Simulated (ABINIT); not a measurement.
An input for ABINIT 10.8.3 (FeS2 (Marcasite)):

```
acell 3*1.0 Angstrom
rprim 
  4.444600000000 0.000000000000 0.000000000000
  0.000000000000 5.424600000000 0.000000000000
  0.000000000000 0.000000000000 3.386400000000
ntypat 2
znucl 26 16
natom 6
typat 1 1 2 2 2 2
xred 
  0.000000000000 0.000000000000 0.000000000000
  0.500000000000 0.500000000000 0.500000000000
  0.200400000000 0.378700000000 0.000000000000
  0.799600000000 0.621300000000 0.000000000000
  0.700400000000 0.121300000000 0.500000000000
  0.299600000000 0.878700000000 0.500000000000
pp_dirpath "pseudos"
pseudos "Fe.upf, S.upf"
ecut 41
ngkpt 2 2 4
nshiftk 1
shiftk 0 0 0
kptopt 1
chksymbreak 0
istwfk *1
occopt 1
irdwfk 1
optdriver 3
nband 78
ecuteps 4
inclvkb 2
awtr 1
symchi 1
indata_prefix "in"
outdata_prefix "out"
tmpdata_prefix "tmp"
```

```sh
OMP_NUM_THREADS=1 mpirun -n 16 abinit run.abi > log
```

**Question.** How long will it take on 16 MPI ranks of Arm Neoverse N1, shared host, and how much memory?

It took 50 s; on shared hardware allow 25 s to 100 s. Peak host memory was 7.2 GiB.

[Paths, hosts, dates, memory and timing lines, banners, echoed tables and standing remarks are left out of the program output.]

[Logs are printed without paths, hosts, clocks, repeated set-up lines and the standing remarks that a program may print on its own settings, such as how far it seeks lower states.]

[Runs of the session that timed out or met a known fault of the program may be left out.]

[Hosts, paths, dates, database ids (printed as entryN), source tags and the programs' standing remarks are cut or masked in the printed files.]

[G0W0 gaps are taken among the corrected bands and points alone; a level outside them can change the order at an edge.]

[Where the unnamed code stands beside ABINIT at settings called matched, ABINIT's density can come from a denser mesh and the files from another edition; pairs whose starting gaps differed by over 0.03 eV were left out, so agreement reads better than it is.]
